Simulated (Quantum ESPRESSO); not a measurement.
# ZnS (F-43m): functionals and potentials for phonons

Wanted: the same phonon run on ZnS (F-43m) at several levels.

Calculated with Quantum ESPRESSO 7.5; DFT LDA, scalar-relativistic, plane waves, PseudoDojo norm-conserving pseudopotentials.

Report form: the programs' logs are mostly left out.

The database entry behind the starting cell differs from later determinations by our own check (about 0.1 % short), so it need not match the best structure at ambient conditions.

**1. Set-up**

The structure is cubic, space group F-43m (No. 216). The conventional cell has a = 5.404 Å, b = 5.404 Å, c = 5.404 Å, α = 90.00°, β = 90.00°, γ = 90.00°. Zn has 4 S at 2.34 Å nearest. S has 4 Zn at 2.34 Å nearest. Farther neighbours and most contacts between anions are not listed.

**2. A probe with smearing**

A cheap run with smearing and empty bands tells whether the crystal has a gap, which decides between fixed occupations and smearing later on.

probe.in reads:

```
&CONTROL
  calculation = 'scf'
  prefix      = 'x'
  outdir      = './tmp'
  pseudo_dir  = './pseudo'
  tprnfor     = .true.
  tstress     = .true.
  verbosity   = 'high'
/
&SYSTEM
  ibrav       = 0
  nat         = 2
  ntyp        = 2
  ecutwfc     = 84.0
  occupations = 'smearing'
  smearing    = 'gaussian'
  degauss     = 0.01
/
&ELECTRONS
  conv_thr         = 1.0d-07
  mixing_beta      = 0.7
  electron_maxstep = 100
/
ATOMIC_SPECIES
 Zn     65.3800  Zn.upf
 S      32.0600  S.upf
CELL_PARAMETERS angstrom
    -2.702000000    0.000000000    2.702000000
     0.000000000    2.702000000    2.702000000
    -2.702000000    2.702000000    0.000000000
ATOMIC_POSITIONS crystal
 Zn     0.250000000   0.250000000   0.250000000
 S      0.000000000   0.000000000   0.000000000
K_POINTS automatic
 6 6 6 0 0 0
```

Launch:

```
$ OMP_NUM_THREADS=1 mpirun -n 4 pw.x -nk 4 -in probe.in > probe.out
```

The job ended after 4.9 s (4 MPI ranks of Arm Neoverse V1, shared host).

Numbers from this step:

* volume per atom: 19.73 Å³
* pressure: -4.389 GPa
* gap on the k-mesh: 1.857 eV

A gap of 1.9 eV opens on this mesh, so the crystal is taken as an insulator; the start stands at -4.4 GPa.

**3. Relaxing the cell and atoms**

The relaxation runs at a cutoff a fifth above that of the response, since stress converges more slowly with the basis than frequencies do. Forces and stress are brought to rest with tight thresholds.

relax.in reads:

```
&CONTROL
  calculation   = 'vc-relax'
  prefix        = 'x'
  outdir        = './tmp'
  pseudo_dir    = './pseudo'
  tprnfor       = .true.
  tstress       = .true.
  forc_conv_thr = 2.0d-05
  etot_conv_thr = 1.0d-07
  nstep         = 40
/
&SYSTEM
  ibrav       = 0
  nat         = 2
  ntyp        = 2
  ecutwfc     = 101
  occupations = 'fixed'
  nbnd        = 15
/
&ELECTRONS
  conv_thr         = 1.0d-11
  mixing_beta      = 0.7
  electron_maxstep = 100
/
&IONS
/
&CELL
  press_conv_thr = 0.2
/
ATOMIC_SPECIES
 Zn     65.3800  Zn.upf
 S      32.0600  S.upf
CELL_PARAMETERS angstrom
    -2.702000000    0.000000000    2.702000000
     0.000000000    2.702000000    2.702000000
    -2.702000000    2.702000000    0.000000000
ATOMIC_POSITIONS crystal
 Zn     0.250000000   0.250000000   0.250000000
 S      0.000000000   0.000000000   0.000000000
K_POINTS automatic
 8 8 8 0 0 0
```

Launch:

```
$ OMP_NUM_THREADS=1 mpirun -n 4 pw.x -nk 4 -in relax.in > relax.out
```

Run time: 54 s. Hardware: 4 MPI ranks; 3.6 min of CPU time.

Relaxation path:

```csv
step,energy less that of the first step (eV),largest force (eV/Å),pressure (GPa),volume (Å³)
1,0.0000,0.0000,-4.45,39.45
2,-0.0204,0.0000,-2.89,38.57
3,-0.0334,0.0000,-0.21,37.26
4,-0.0335,0.0000,0.01,37.16
5,-0.0335,0.0000,0.00,37.17
6,-0.0335,0.0000,0.00,37.17
```

```
conventional cell, symmetrised  before  after  change
                         a (Å)   5.404  5.298  -2.0 %
                         b (Å)   5.404  5.298  -2.0 %
                         c (Å)   5.404  5.298  -2.0 %
              volume (Å³/atom)   19.73  18.58  -5.8 %
```

Final coordinates:

```
CELL_PARAMETERS angstrom
-2.64877 0.00000 2.64877
0.00000 2.64877 2.64877
-2.64877 2.64877 0.00000
ATOMIC_POSITIONS crystal
Zn 0.25000 0.25000 0.25000
S 0.00000 0.00000 0.00000
```

The last row of the table of steps is pw.x's closing run on a basis chosen anew for the final cell, so its energy can jump.

This step gave:

```yaml
volume_per_atom: 18.58 Å³
pressure: 0.001 GPa
gap_on_the_k_mesh: 2.123 eV
```

The volume changes by -5.8 % from the cell with which this run began.

**4. Self-consistent run for the response**

The response is built on this ground state, so it is converged far tighter than an energy would need. With a gap, occupations are fixed, which also allows the response to an electric field.

scf.in reads:

```
&CONTROL
  calculation = 'scf'
  prefix      = 'x'
  outdir      = './tmp'
  pseudo_dir  = './pseudo'
  tprnfor     = .true.
  tstress     = .true.
/
&SYSTEM
  ibrav       = 0
  nat         = 2
  ntyp        = 2
  ecutwfc     = 84.0
  occupations = 'fixed'
  nbnd        = 15
/
&ELECTRONS
  conv_thr         = 1.0d-12
  mixing_beta      = 0.7
  electron_maxstep = 100
/
ATOMIC_SPECIES
 Zn     65.3800  Zn.upf
 S      32.0600  S.upf
CELL_PARAMETERS angstrom
    -2.648769944    0.000000000    2.648769944
     0.000000000    2.648769944    2.648769944
    -2.648769944    2.648769944    0.000000000
ATOMIC_POSITIONS crystal
 Zn     0.250000000   0.250000000   0.250000000
 S      0.000000000   0.000000000   0.000000000
K_POINTS automatic
 8 8 8 0 0 0
```

Launch:

```
$ OMP_NUM_THREADS=1 mpirun -n 4 pw.x -nk 4 -in scf.in > scf.out
```

Run time: 10 s. Hardware: 4 MPI ranks.

The cell stands at 0.001 GPa, close enough for phonons.

**5. Zone-centre response**

At q = 0 one unit cell holds all displacements; symmetry groups them into irreducible representations that are solved one by one. The response to a field gives ε∞ and the Born charges, which polar modes need.

ph.in reads:

```
phonons
&INPUTPH
  prefix = 'x'
  outdir = './tmp'
  fildyn = 'g.dyn'
  tr2_ph = 1.0d-18
  epsil  = .true.
/
0.000000000000 0.000000000000 0.000000000000
```

Launch:

```
$ OMP_NUM_THREADS=1 mpirun -n 4 ph.x -nk 4 -in ph.in > ph.out
```

Run time: 5.2 min. Hardware: 4 MPI ranks; 21 min of CPU time.

Numbers from this step:

- miss of the charge sum rule: 0.01921 e
- largest acoustic frequency at the zone centre before the sum rule: 2.87 cm⁻¹
- highest optical zone-centre mode (no LO-TO term): 291.2 cm⁻¹
- lowest optical zone-centre mode: 291.2 cm⁻¹
- mean high-frequency dielectric constant: 6.348
- largest Born charge in size (third of the trace): 1.929 e

Born charge (rows field, columns displacement), before the sum rule (e), principal values of the symmetric part by kind of site:

| atom | atoms with these values | low | middle | high | mean |
| --- | --- | --- | --- | --- | --- |
| Zn1 | 1 | 1.91 | 1.91 | 1.91 | 1.91 |
| S2 | 1 | -1.93 | -1.93 | -1.93 | -1.93 |

In full for Zn1:

```
1.91 0.00 0.00
0.00 1.91 0.00
0.00 0.00 1.91
```

High-frequency dielectric tensor:

```
6.35 0.00 0.00
0.00 6.35 0.00
0.00 0.00 6.35
```

The acoustic modes at Γ come out as far as 2.9 cm⁻¹ from zero, where they should vanish, a small numerical error; the Born charges miss their sum rule by 0.019 e, which is good.

**6. Zone-centre analysis**

A rigid shift of the crystal must cost nothing, but grids and finite bases break this; the acoustic sum rule is imposed before the matrix is diagonalised again. With Born charges the intensities follow, and the static dielectric tensor.

dynmat.in reads:

```
&INPUT
  fildyn = 'g.dyn'
  asr    = 'simple'
  fileig = 'dynmat.eig'
  lperm  = .true.
/
```

Launch:

```
$ dynmat.x -in dynmat.in > dynmat.out
```

The job ended after 0.46 s (1 thread).

Numbers from this step:

| Quantity | Value |
| --- | --- |
| mean static dielectric constant | 9.023 |

Unit eigenvectors of the mass-weighted matrix after the sum rule; no LO-TO term. The modes at Γ (shares of kinetic energy by element, %):

```csv
mode,frequency (cm⁻¹),symmetry,Zn %,S %
1,0.0,acoustic,67,33
2,0.0,acoustic,67,33
3,0.0,acoustic,67,33
4,291.2,T2,33,67
5,291.2,T2,33,67
6,291.2,T2,33,67
```

Displacements in mode 5 (291.2 cm⁻¹), the largest set to 1:
```
Zn1  0.00  0.00 -0.49
S2   0.00  0.00  1.00
```

Degenerate modes summed, no LO-TO term. Infrared lines, with heights relative to the strongest:

```
position (cm⁻¹)  lines merged  label  IR intensity, relative
            291             3     T2                     100
```

Static dielectric tensor (ions relaxed, fixed cell):

```
9.02 0.00 0.00
0.00 9.02 0.00
0.00 0.00 9.02
```

The rule moves no optical mode by more than 0.1 cm⁻¹.

**7. The LO-TO splitting (1 0 0)**

A longitudinal polar mode sets up a macroscopic field that stiffens it; the term hangs on the direction from which q goes to zero.

dynmat.in reads:

```
&INPUT
  fildyn = 'g.dyn'
  asr    = 'simple'
  fileig = 'dynmat.eig'
  q(1)   = 1.0
  q(2)   = 0.0
  q(3)   = 0.0
/
```

Launch:

```
$ dynmat.x -in dynmat.in > dynmat.out
```

Run time: 0.45 s. Hardware: 1 thread.

Read from the output:

```
highest mode moved by the LO-TO term : 347.1 cm⁻¹
```

Zone-centre frequencies as printed; negative means imaginary. Modes:

```csv
mode,frequency (cm⁻¹)
1,0
2,0
3,0
4,291.2
5,291.2
6,347.1
```

The field moves one mode, from 291 to 347 cm⁻¹; the others stay.

**8. Relaxing the cell and atoms, PBE, PseudoDojo NC**

Each level has its own equilibrium cell, and frequencies belong to that cell.

The potential files change with the level, under the same file names as before.

This step: DFT PBE, scalar-relativistic, plane waves, PseudoDojo norm-conserving pseudopotentials (Quantum ESPRESSO 7.5).

relax.in: that of step 3 with these lines changed.

```diff
@@ -33,5 +33,5 @@
 CELL_PARAMETERS angstrom
-    -2.702000000    0.000000000    2.702000000
-     0.000000000    2.702000000    2.702000000
-    -2.702000000    2.702000000    0.000000000
+    -2.648769944    0.000000000    2.648769944
+     0.000000000    2.648769944    2.648769944
+    -2.648769944    2.648769944    0.000000000
 ATOMIC_POSITIONS crystal
```

Launch:

```
$ OMP_NUM_THREADS=1 mpirun -n 4 pw.x -nk 4 -in relax.in > relax.out
```

The job ended after 57 s (4 MPI ranks; 3.8 min of CPU time).

Step by step:

```csv
step,energy less that of the first step (eV),largest force (eV/Å),pressure (GPa),volume (Å³)
1,0.0000,0.0000,6.92,37.17
2,-0.0437,0.0000,3.74,38.49
3,-0.0642,0.0000,0.77,39.99
4,-0.0652,0.0000,0.06,40.39
5,-0.0653,0.0000,0.00,40.43
6,-0.0653,0.0000,0.00,40.43
7,-0.0653,0.0000,0.00,40.43
```

```
conventional cell, symmetrised  before  after  change
                         a (Å)   5.298  5.448  +2.8 %
                         b (Å)   5.298  5.448  +2.8 %
                         c (Å)   5.298  5.448  +2.8 %
              volume (Å³/atom)   18.58  20.21  +8.8 %
```

The relaxed structure:

```cif
data_structure
_symmetry_space_group_name_H-M 'P 1'
_symmetry_Int_Tables_number 1
_cell_length_a 3.8524
_cell_length_b 3.8524
_cell_length_c 3.8524
_cell_angle_alpha 60.000
_cell_angle_beta 60.000
_cell_angle_gamma 60.000
_cell_volume 40.43
loop_
_atom_site_label
_atom_site_type_symbol
_atom_site_fract_x
_atom_site_fract_y
_atom_site_fract_z
_atom_site_occupancy
Zn1 Zn 0.25000 0.25000 0.25000 1
S2 S 0.00000 0.00000 0.00000 1
```

This step gave:

```yaml
volume_per_atom: 20.21 Å³
pressure: 0.002 GPa
gap_on_the_k_mesh: 2.008 eV
```

The volume changes by +8.8 % from the cell with which this run began.

**9. Ground state, PBE, PseudoDojo NC**

scf.in: that of step 4 with these lines changed.

```diff
@@ -25,5 +25,5 @@
 CELL_PARAMETERS angstrom
-    -2.648769944    0.000000000    2.648769944
-     0.000000000    2.648769944    2.648769944
-    -2.648769944    2.648769944    0.000000000
+    -2.724032093    0.000000000    2.724032093
+     0.000000000    2.724032093    2.724032093
+    -2.724032093    2.724032093    0.000000000
 ATOMIC_POSITIONS crystal
```

Launch:

```
$ OMP_NUM_THREADS=1 mpirun -n 4 pw.x -nk 4 -in scf.in > scf.out
```

Elapsed: 11 s, on 4 MPI ranks.

Numbers from this step:

* pressure: 0.001 GPa

**10. Linear response at Γ, PBE, PseudoDojo NC**

It starts from a fresh copy of the ground state of step 9.

ph.in is that of step 5.

Launch:

```
$ OMP_NUM_THREADS=1 mpirun -n 4 ph.x -nk 4 -in ph.in > ph.out
```

Run time: 5.4 min. Hardware: 4 MPI ranks.

Read from the output:

```yaml
miss_of_the_charge_sum_rule: 0.01443 e
largest_acoustic_frequency_at_the_zone_centre_before_the_sum_rule: -2.83 cm⁻¹
highest_optical_zone_centre_mode_no_lo_to_term: 259.5 cm⁻¹
lowest_optical_zone_centre_mode: 259.5 cm⁻¹
mean_high_frequency_dielectric_constant: 6.089
largest_born_charge_in_size_third_of_the_trace: 2.049 e
```

Born charge (rows field, columns displacement), before the sum rule (e), principal values of the symmetric part by kind of site:

| atom | atoms with these values | low | middle | high | mean |
| --- | --- | --- | --- | --- | --- |
| Zn1 | 1 | 2.03 | 2.03 | 2.03 | 2.03 |
| S2 | 1 | -2.05 | -2.05 | -2.05 | -2.05 |

In full for S2:

```
-2.05  0.00  0.00
 0.00 -2.05  0.00
 0.00  0.00 -2.05
```

The acoustic modes at Γ come out as far as 2.8 cm⁻¹ from zero, where they should vanish, a small numerical error; the Born charges miss their sum rule by 0.014 e, which is good.

**11. Zone-centre analysis, PBE, PseudoDojo NC**

dynmat.in reads:

```
&INPUT
  fildyn = 'g.dyn'
  asr    = 'simple'
  fileig = 'dynmat.eig'
  lperm  = .true.
/
```

Launch:

```
$ dynmat.x -in dynmat.in > dynmat.out
```

Wall time 0.45 s (1 thread).

Numbers from this step:

- mean static dielectric constant: 9.591

Unit eigenvectors of the mass-weighted matrix after the sum rule; no LO-TO term. Modes at Γ, with each element's share of the kinetic energy:

| mode | frequency (cm⁻¹) | symmetry | Zn % | S % |
| --- | --- | --- | --- | --- |
| 1 | 0.0 | acoustic | 67 | 33 |
| 2 | 0.0 | acoustic | 67 | 33 |
| 3 | 0.0 | acoustic | 67 | 33 |
| 4 | 259.5 | T2 | 33 | 67 |
| 5 | 259.5 | T2 | 33 | 67 |
| 6 | 259.5 | T2 | 33 | 67 |

With PBE and PseudoDojo NC the highest optical mode lies at 260 cm⁻¹, -10.9 % from the first level, in a cell 8.8 % larger.

**12. Check by a frozen phonon, PBE, PseudoDojo NC**

The atoms are moved along one mode, by 0.015 Å at most in any Cartesian component, and the restoring forces give its frequency without the response code: a check of the response kernel of this functional.

frozen.in reads:

```
&CONTROL
  calculation = 'scf'
  prefix      = 'x'
  outdir      = './tmp'
  pseudo_dir  = './pseudo'
  tprnfor     = .true.
/
&SYSTEM
  ibrav       = 0
  nat         = 2
  ntyp        = 2
  ecutwfc     = 84.0
  occupations = 'fixed'
  nbnd        = 15
/
&ELECTRONS
  conv_thr         = 1.0d-11
  mixing_beta      = 0.7
  electron_maxstep = 100
/
ATOMIC_SPECIES
 Zn     65.3800  Zn.upf
 S      32.0600  S.upf
CELL_PARAMETERS angstrom
    -2.724032093    0.000000000    2.724032093
     0.000000000    2.724032093    2.724032093
    -2.724032093    2.724032093    0.000000000
ATOMIC_POSITIONS crystal
 Zn     0.251982502   0.249398424   0.247901627
 S     -0.004043018   0.001227034   0.004279509
K_POINTS automatic
 8 8 8 0 0 0
```

Launch:

```
$ OMP_NUM_THREADS=1 mpirun -n 4 pw.x -nk 4 -in frozen.in > frozen.out
```

Run time: 73 s. Hardware: 4 MPI ranks; 4.8 min of CPU time.

Read from the output:

- gap on the k-mesh: 1.986 eV
- frequency from the forces: 259 cm⁻¹
- frequency from linear response: 259.5 cm⁻¹

The forces give 259.0 cm⁻¹ against 259.5 cm⁻¹ from linear response after the sum rule.

**13. Relaxation, vdW-DF-cx, GBRV ultrasoft**

The potential files change with the level, under the same file names as before; they were made for another functional, which input_dft overrides.

This step: DFT vdW-DF-cx, scalar-relativistic, plane waves, GBRV ultrasoft pseudopotentials (Quantum ESPRESSO 7.5).

relax.in: that of step 8 with these lines changed.

```diff
@@ -15,3 +15,5 @@
   ntyp        = 2
-  ecutwfc     = 101
+  ecutwfc     = 54
+  ecutrho     = 324.0
+  input_dft   = 'vdw-df-cx'
   occupations = 'fixed'
```

Launch:

```
$ OMP_NUM_THREADS=1 mpirun -n 4 pw.x -nk 4 -in relax.in > relax.out
```

It took 60 s on 4 MPI ranks; 4 min of CPU time.

Relaxation path:

```
step  energy less that of the first step (eV)  largest force (eV/Å)  pressure (GPa)  volume (Å³)
   1                                   0.0000                0.0000            3.37        37.17
   2                                  -0.0103                0.0000            1.82        37.81
   3                                  -0.0148                0.0000            0.24        38.52
   4                                  -0.0149                0.0000            0.01        38.63
   5                                  -0.0149                0.0000            0.00        38.64
   6                                  -0.0166                0.0000            0.07        38.64
```

```csv
"conventional cell, symmetrised",before,after,change
a (Å),5.298,5.366,+1.3 %
b (Å),5.298,5.366,+1.3 %
c (Å),5.298,5.366,+1.3 %
volume (Å³/atom),18.58,19.32,+4.0 %
```

Final coordinates:

```cif
data_structure
_symmetry_space_group_name_H-M 'P 1'
_symmetry_Int_Tables_number 1
_cell_length_a 3.7946
_cell_length_b 3.7946
_cell_length_c 3.7946
_cell_angle_alpha 60.000
_cell_angle_beta 60.000
_cell_angle_gamma 60.000
_cell_volume 38.64
loop_
_atom_site_label
_atom_site_type_symbol
_atom_site_fract_x
_atom_site_fract_y
_atom_site_fract_z
_atom_site_occupancy
Zn1 Zn 0.25000 0.25000 0.25000 1
S2 S 0.00000 0.00000 0.00000 1
```

Read from the output:

```yaml
volume_per_atom: 19.32 Å³
pressure: 0.074 GPa
gap_on_the_k_mesh: 2.055 eV
```

The volume changes by +4.0 % from the cell with which this run began.

**14. Self-consistent run for the response, vdW-DF-cx, GBRV ultrasoft**

scf.in: that of step 9 with these lines changed.

```diff
@@ -12,3 +12,5 @@
   ntyp        = 2
-  ecutwfc     = 84.0
+  ecutwfc     = 45.0
+  ecutrho     = 270.0
+  input_dft   = 'vdw-df-cx'
   occupations = 'fixed'
@@ -25,5 +27,5 @@
 CELL_PARAMETERS angstrom
-    -2.724032093    0.000000000    2.724032093
-     0.000000000    2.724032093    2.724032093
-    -2.724032093    2.724032093    0.000000000
+    -2.683212889    0.000000000    2.683212889
+     0.000000000    2.683212889    2.683212889
+    -2.683212889    2.683212889    0.000000000
 ATOMIC_POSITIONS crystal
```

Launch:

```
$ OMP_NUM_THREADS=1 mpirun -n 4 pw.x -nk 4 -in scf.in > scf.out
```

Elapsed: 21 s, on 4 MPI ranks.

Numbers from this step:

| Item | Value |
| --- | --- |
| pressure | -0.161 GPa |
| gap on the k-mesh | 2.054 eV |

**15. Zone-centre response, vdW-DF-cx, GBRV ultrasoft**

It starts from a fresh copy of the ground state of step 14.

ph.in is that of step 10.

Launch:

```
$ OMP_NUM_THREADS=1 mpirun -n 4 ph.x -nk 4 -in ph.in > ph.out
```

Elapsed: 2.2 min, on 4 MPI ranks; 8.9 min of CPU time.

Read from the output:

```yaml
miss_of_the_charge_sum_rule: 0.02013 e
largest_acoustic_frequency_at_the_zone_centre_before_the_sum_rule: 38.4 cm⁻¹
highest_optical_zone_centre_mode_no_lo_to_term: 279.6 cm⁻¹
lowest_optical_zone_centre_mode: 279.6 cm⁻¹
mean_high_frequency_dielectric_constant: 6.219
largest_born_charge_in_size_third_of_the_trace: 1.997 e
```

Born charge (rows field, columns displacement), before the sum rule (e), principal values of the symmetric part by kind of site:

| atom | atoms with these values | low | middle | high | mean |
| --- | --- | --- | --- | --- | --- |
| Zn1 | 1 | 1.98 | 1.98 | 1.98 | 1.98 |
| S2 | 1 | -2.00 | -2.00 | -2.00 | -2.00 |

In full for Zn1:

```
1.98 0.00 0.00
0.00 1.98 0.00
0.00 0.00 1.98
```

The acoustic modes at Γ come out as far as 38.4 cm⁻¹ from zero, where they should vanish, a sizeable error of basis and grid or of the response kernel of this functional; the Born charges miss their sum rule by 0.020 e, which is fair.

**16. Zone-centre analysis, vdW-DF-cx, GBRV ultrasoft**

dynmat.in is that of step 11.

Launch:

```
$ dynmat.x -in dynmat.in > dynmat.out
```

Run time: 0.45 s. Hardware: 1 thread.

This step gave:

| Property | Result |
| --- | --- |
| highest optical zone-centre mode (no LO-TO term) | 277.3 cm⁻¹ |
| lowest optical zone-centre mode | 277.3 cm⁻¹ |
| mean static dielectric constant | 9.258 |

Unit eigenvectors of the mass-weighted matrix after the sum rule; no LO-TO term. Modes at Γ, with each element's share of the kinetic energy:

```csv
mode,frequency (cm⁻¹),symmetry,Zn %,S %
1,0.0,acoustic,67,33
2,0.0,acoustic,67,33
3,0.0,acoustic,67,33
4,277.3,T2,33,67
5,277.3,T2,33,67
6,277.3,T2,33,67
```

With vdW-DF-cx and GBRV ultrasoft the highest optical mode lies at 277 cm⁻¹, -4.8 % from the first level, in a cell 4.0 % larger.

**17. Check by a frozen phonon, vdW-DF-cx, GBRV ultrasoft**

frozen.in reads:

```
&CONTROL
  calculation = 'scf'
  prefix      = 'x'
  outdir      = './tmp'
  pseudo_dir  = './pseudo'
  tprnfor     = .true.
/
&SYSTEM
  ibrav       = 0
  nat         = 2
  ntyp        = 2
  ecutwfc     = 45.0
  ecutrho     = 270.0
  input_dft   = 'vdw-df-cx'
  occupations = 'fixed'
  nbnd        = 15
/
&ELECTRONS
  conv_thr         = 1.0d-11
  mixing_beta      = 0.7
  electron_maxstep = 100
/
ATOMIC_SPECIES
 Zn     65.3800  Zn.upf
 S      32.0600  S.upf
CELL_PARAMETERS angstrom
    -2.683212889    0.000000000    2.683212889
     0.000000000    2.683212889    2.683212889
    -2.683212889    2.683212889    0.000000000
ATOMIC_POSITIONS crystal
 Zn     0.251370685   0.248629315   0.251370685
 S     -0.002795157   0.002795157  -0.002795157
K_POINTS automatic
 8 8 8 0 0 0
```

Launch:

```
$ OMP_NUM_THREADS=1 mpirun -n 4 pw.x -nk 4 -in frozen.in > frozen.out
```

Elapsed: 25 s, on 4 MPI ranks.

Read from the output:

```yaml
gap_on_the_k_mesh: 2.036 eV
frequency_from_the_forces: 277.8 cm⁻¹
frequency_from_linear_response: 277.3 cm⁻¹
```

The forces give 277.8 cm⁻¹ against 277.3 cm⁻¹ from linear response after the sum rule and 279.6 cm⁻¹ before it.

(Part 1 of 2 ends here.)

[Host names and launcher messages were left out of these logs when they were recorded.]

[Logs are printed without paths, hosts, clocks, repeated set-up lines and the standing remarks that a program may print on its own settings, such as how far it seeks lower states.]

[Hosts, paths, dates, database ids (printed as entryN), source tags and the programs' standing remarks are cut or masked in the printed files.]
